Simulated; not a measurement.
# Charge state −1 of Cr_Si in SiO2 (P3_121), part 2 of 2

One charge state (−1) of a substitutional impurity in SiO2 (P3_121), run in a cell of 72 host atoms with 1 Si taken out and 1 Cr put in.

Plane-wave PAW DFT, r2SCAN; relaxation and single points of a defect supercell at fixed charge in a uniform background.

So far: The starting structure; Geometry, r2SCAN.

## (3) Single point

Level of this step: plane-wave PAW DFT, r2SCAN; single point of a charged defect supercell on the structure relaxed with r2SCAN; PAW set soft_1.

Defect states can disperse in a cell of this size, so the energy is taken again at a 2×2×2 shifted mesh, on the relaxed structure. This run also reports how far each state near the gap is spread, and the spin density at the nuclei.

The sampling is now a 2×2×2 shifted mesh.

Contents of qm1_M3.point/input.yaml:

```yaml
crystal:
  checkpoint: "../qm1_M3.relax.run"
  host: checkpoint
total_charge: -1
basis:
  ecutwfc: 500
  xc_grid: 2
hamiltonian:
  xc: r2scan
  pseudopotentials: { kind: paw, paw: { folder: soft_1 } }
kpoints:
  mp_grid: { grid: [2, 2, 2], shift: [0.5, 0.5, 0.5] }
magnetization:
  spin_polarized: true
  initial_magnetization: 3
  spin_locking: { lock_magnetization: hard }
scf:
  occupations: { method: fermi_dirac, width: 0.01 }
  max_iter: 80
output:
  forces: true
  eigenvalues: true
  charged_corrections:
    epsilon: [2.49, 2.49, 2.52]
    static_epsilon: [4.64, 4.64, 4.86]
    defect_position: [0.265514, 0.265514, 0.5]
  eigenstates: { localisation: true }
  populations: true
  efg: {}
checkpoint:
  read: "../qm1_M3.relax.run"
  write: "../qm1_M3.point.run"
  compress: false
  write_wavefunctions: false
  write_every: 100000
```

Launch:

```sh
$ dft run input.yaml --threads 4 --pin off --max-ram 15073MiB --backend cpu --events-out ev --progress --plain --runs-dir out
```

Numbers of over 12 decimals in the logs are rounded to 6 here.

Log:

```text
[...]
crystal.checkpoint: the structure is that of <dir>, a `relax` run, at its step 15: its result, under r2scan at a charge of -1 e; 72 atoms read, 1 with a starting moment; crystal.structure_sha256 for this input is
[...]
Crystal: 72 atoms, lattice volume = 908.797 Å³
Basis set: ecut = 500 eV, 23025 PW (Γ), exchange–correlation on 144×144×160 points (8 copies of the dense FFT grid, shifted against one another)
Bands: 271, of which v1, the nominal top of the filled ones, is band 198 counted from 1 (197 counted from 0)
Symmetry: 1 space group operations
[...]
k-points: 4 of 8 (time reversal used)
[...]
Stability of the state it starts from, as read at its close in the collinear treatment: not read, because the mixer in use, unlike msr1, does not test its closes by its own steps (another_mixer); its run was given moments
Starting moments: Σ|m| = 3 μB on 1 of 72 sites; this step starts from the density that it was given
[...]
SCF iter   5: F=-45456.322979 eV  HF=-45456.322979 eV  |F-HF|=1.25e-8  |Δ(HF+E_count)|=   3.73e-8  Δρ=1.14e-6 (↑1.14e-6 ↓1.08e-6)  dr2=3.70e-8  dr2_τ=3.11e-10  dr2_m=8.05e-11  M=3.000 μB ∫|m|=3.132 μB  ethr=2.53e-11  ⟨swp⟩=8.4  Hψ=7473  notcnv=0
SCF 1 converged in 5 iterations: F = -45456.322979 eV  dr2 = 3.70e-8
[...]
this state was not tested for a lower state beside it, because the mixer in use, unlike msr1, does not test its closes by its own steps (another_mixer; see scf.mixing.algorithm and scf.lower_state_search)
SCF converged after 5 iterations
Magnetization: 3.0000 μB (199.0000 up, 196.0000 down)
Absolute magnetization: 3.1389 μB (∫|ρ↑−ρ↓|, with the PAW one-centre terms)
[...]
Per-site moments (μB) at R_I (Å): [(1.0881151828171364e-5, 0.666285), (0.00220996, 0.655147), (4.908347178695825e-5, 0.664085), [... 69 left out ...]
Free energy (F): -45456.322979 eV
[...]
Internal energy: -45456.322979 eV  (E = F + TS)
E sigma→0 (E₀):  -45456.322979 eV
Fermi energy:    6.571998 (↑ 6.571998, ↓ 5.637264) eV
[...]
--- Forces (eV/Å), atoms counted from 1 ---
  atom   1  Si     0.00218287    -0.00013183    -0.00573636
  atom   2  Si    -0.00865627    -0.00340152    -0.00015976
  [... 1 atom left out ...]
  atom   4  O     -0.00460949    -0.00654593    -0.00069080
  [... 4 atoms left out ...]
  atom   9  O      0.00081994    -0.00140642     0.00171332
  atom  10  Cr     0.00307944     0.00355957     0.00710736
  [... 1 atom left out ...]
  atom  12  Si    -0.00335494    -0.00458986     0.00386294
  [... 1 atom left out ...]
  atom  14  O     -0.00208786     0.00070599    -0.00241366
  [... 1 atom left out ...]
  atom  16  O     -0.00778950    -0.00130614    -0.00115090
  [... 13 atoms left out ...]
  atom  30  Si    -0.00108297    -0.00028345     0.00284783
  [... 1 atom left out ...]
  atom  32  O     -0.00050993     0.00186719    -0.00170064
  [... 5 atoms left out ...]
  atom  38  Si     0.00648287     0.00058291    -0.00385720
  [... 34 atoms left out ...]
  max |Σ_I F_I| component: 1.58e-3 eV/Å
--- PAW observables at the nuclei: V_zz in 10²¹ V/m², potentials from the cell's mean, atoms counted from 1 ---
  [... 2 lines on atoms farther from the defect left out ...]
  atom   2  Si V_zz =    -2.833182   η = 0.2192   by run symmetry: allowed
            electrostatic potential = -1354.709266 V   contact ρ = 12845.825122 e/Å³   contact ρ_s (e/Å³): all electrons +0.182000, valence +0.181093
  [... 2 lines on atoms farther from the defect left out ...]
  atom   4  O  V_zz =    +6.554845   η = 0.3486   by run symmetry: allowed
[...]
atom   9  O  V_zz =    +4.664172   η = 0.5321   by run symmetry: allowed
[...]
atom  10  Cr V_zz =    -9.510070   η = 0.5655   by run symmetry: allowed
[...]
atom  12  Si V_zz =    -2.828780   η = 0.2208   by run symmetry: allowed
[...]
atom  14  O  V_zz =    +4.667769   η = 0.5301   by run symmetry: allowed
[...]
atom  16  O  V_zz =    +6.563632   η = 0.3462   by run symmetry: allowed
[...]
atom  30  Si V_zz =    -2.641112   η = 0.5894   by run symmetry: allowed
[...]
atom  32  O  V_zz =    +9.030412   η = 0.1310   by run symmetry: allowed
[...]
atom  38  Si V_zz =    -2.645569   η = 0.5901   by run symmetry: allowed
[...]
F Makov-Payne    = n/a  (the rows are of the electrons' constant alone; dft place-levels tells what screens the charge)
[...]
--- Band table (eV; the first three rows and the last of 8) ---
[...]
[... further k-points left out ...]
--- Löwdin populations: 72 sites ---
  site symbol       q [e]    m [muB]
     0     Si      2.2042     0.0002
     1     Si      2.2483     0.0088
  [... 1 atom left out ...]
     3      O      6.7958     0.0360
  [... 4 atoms left out ...]
     8      O      6.8458     0.0642
     9     Cr     12.5582     2.6708
  [... 1 atom left out ...]
    11     Si      2.2483     0.0088
  [... 1 atom left out ...]
    13      O      6.8459     0.0642
  [... 1 atom left out ...]
    15      O      6.7959     0.0359
  [... 13 atoms left out ...]
    29     Si      2.2455     0.0085
  [... 1 atom left out ...]
    31      O      6.7938     0.0006
  [... 5 atoms left out ...]
    37     Si      2.2455     0.0085
  [... 34 atoms left out ...]
  spilling = 0.013262 (of n_electrons = 395.000000)
```

Elapsed: 3.2 min, on 4 threads of Arm Neoverse V2, shared host; peak memory 6.3 GiB; 12 min of CPU time.

In the SCF lines HF is the Harris–Foulkes energy and dr2 the Hartree energy of the density residual, in eV; the loop may stop once dr2 is under the threshold and the program's other checks hold. Hψ counts applications of the Hamiltonian.

Under r2SCAN at a 2×2×2 shifted mesh the largest force component on this structure is 0.01 eV/Å.

From eigenstates.tsv, first k-point; energies on the run's zero. The participation number counts the atoms that a state is spread over, of 72; bands count from 0.

| spin | band | energy (eV) | occupation | participation | largest share on | share |
| --- | --- | --- | --- | --- | --- | --- |
| down | 190 | 2.047 | 1.00 | 21.2 | O4 | 0.11 |
| down | 191 | 2.185 | 1.00 | 12.7 | O9 | 0.16 |
| down | 192 | 2.199 | 1.00 | 13.2 | O14 | 0.15 |
| down | 193 | 2.451 | 1.00 | 7.1 | O14 | 0.26 |
| down | 194 | 2.509 | 1.00 | 5.6 | O9 | 0.30 |
| down | 195 | 2.665 | 1.00 | 5.6 | O16 | 0.28 |
| down | 196 | 8.604 | 0.00 | 1.7 | Cr10 | 0.76 |
| down | 197 | 8.889 | 0.00 | 1.7 | Cr10 | 0.77 |
| down | 198 | 9.061 | 0.00 | 1.5 | Cr10 | 0.82 |
| down | 199 | 9.163 | 0.00 | 1.8 | Cr10 | 0.73 |
| down | 200 | 9.536 | 0.00 | 58.6 | Cr10 | 0.06 |
| up | 193 | 2.312 | 1.00 | 10.2 | O14 | 0.17 |
| up | 194 | 2.459 | 1.00 | 5.6 | O9 | 0.29 |
| up | 195 | 2.549 | 1.00 | 5.4 | O16 | 0.29 |
| up | 196 | 4.816 | 1.00 | 1.9 | Cr10 | 0.71 |
| up | 197 | 5.012 | 1.00 | 2.1 | Cr10 | 0.68 |
| up | 198 | 5.751 | 1.00 | 1.9 | Cr10 | 0.71 |
| up | 199 | 7.391 | 0.00 | 1.8 | Cr10 | 0.74 |
| up | 200 | 7.806 | 0.00 | 2.0 | Cr10 | 0.70 |
| up | 201 | 9.511 | 0.00 | 65.0 | O61 | 0.02 |
| up | 202 | 10.238 | 0.00 | 52.6 | O13 | 0.04 |
| up | 203 | 10.259 | 0.00 | 55.9 | O25 | 0.03 |

Under r2SCAN at the first k-point of a 2×2×2 shifted mesh, the highest filled state is spin up, spread over 2 of 72 atoms, and the lowest empty one, 1.64 eV above it, is spin up, spread over 2 of 72 atoms.

Valence electrons by atom (Löwdin), nearest atoms first, with the excess over far atoms of the same element, which can also hold differences between inequivalent host sites (the log counts sites from 0):

| atom | distance from the centre (Å) | electrons | excess |
| --- | --- | --- | --- |
| Cr10 | 0.24 | 12.558 | - |
| O16 | 1.71 | 6.796 | 0.000 |
| O4 | 1.72 | 6.796 | 0.000 |
| O9 | 1.97 | 6.846 | 0.050 |
| O14 | 1.97 | 6.846 | 0.050 |
| Si12 | 2.98 | 2.248 | 0.042 |
| Si2 | 2.99 | 2.248 | 0.042 |
| Si38 | 3.26 | 2.246 | 0.039 |

The largest moments in the atoms' spheres: Cr10 2.26, O9 0.03, O14 0.03, O4 0.02, O16 0.02, Si30 0.00 μB.

Isotropic hyperfine couplings from the contact spin densities (Fermi contact term with core polarisation, no dipolar part), the largest:

| atom | isotope | distance from the centre (Å) | contact spin density (e/Å³) | A (MHz) |
| --- | --- | --- | --- | --- |
| Cr10 | 53Cr | 0.24 | -2.00 | 25.0 |
| O14 | 17O | 1.97 | 0.479 | -14.3 |
| O9 | 17O | 1.97 | 0.478 | -14.3 |
| Si30 | 29Si | 3.26 | 0.286 | -12.6 |
| Si38 | 29Si | 3.26 | 0.286 | -12.6 |
| Si2 | 29Si | 2.99 | 0.182 | -8.0 |
| Si12 | 29Si | 2.98 | 0.182 | -8.0 |
| O16 | 17O | 1.71 | 0.0311 | -0.9 |
| O4 | 17O | 1.72 | 0.0310 | -0.9 |
| O34 | 17O | 4.48 | 0.0304 | -0.9 |

## (4) Outcome

| Property | Result |
| --- | --- |
| charge | −1 |
| total moment | 3.00 μB, locked in the input |
| energy gained in the first finished relaxation of this state as set up | 7.51 eV, from the randomly displaced start |
| largest displacement from the ideal sites | 0.46 Å |
| neighbours of Cr10 | O 1.85, O 1.85, O 1.85, O 1.85, Si 3.11, Si 3.11 Å |
| move of Cr10 off its site | 0.24 Å |
| highest filled state at the first k-point | spin up, spread over 2 of 72 atoms |
| lowest empty state at the first k-point | 1.64 eV above it, spin up, spread over 2 of 72 atoms |
| largest moment in an atom's sphere | 2.26 μB on Cr10 |
| largest contact hyperfine coupling | 25 MHz (53Cr, Cr10) |

In words: At charge −1 the cell relaxes by 7.51 eV from its start (a figure that depends in part on that start) in its first finished relaxation; after the last one (r2SCAN) atoms stand up to 0.46 Å from the ideal sites; at the first k-point the highest filled state is spread over 2 of 72 atoms and the lowest empty one lies 1.64 eV above it. The energy fell by 7.515 eV from the randomly displaced start; against the sites as typed, O9 ends farthest off, by 0.46 Å, once the mean shift is taken out. Limits: r2SCAN makes the gap too small and tends to spread out bound carriers.

[Logs are printed without paths, hosts, clocks, repeated set-up lines and the standing remarks that a program may print on its own settings, such as how far it seeks lower states.]

[Hosts, paths, dates, database ids (printed as entryN), source tags and the programs' standing remarks are cut or masked in the printed files.]

[A defect's name tells the site on which it was built; relaxed atoms can leave that site.]

[For some hosts the program warned that the k-mesh of the response run may be too coarse for force constants and the static dielectric constant; such warnings are not shown here.]
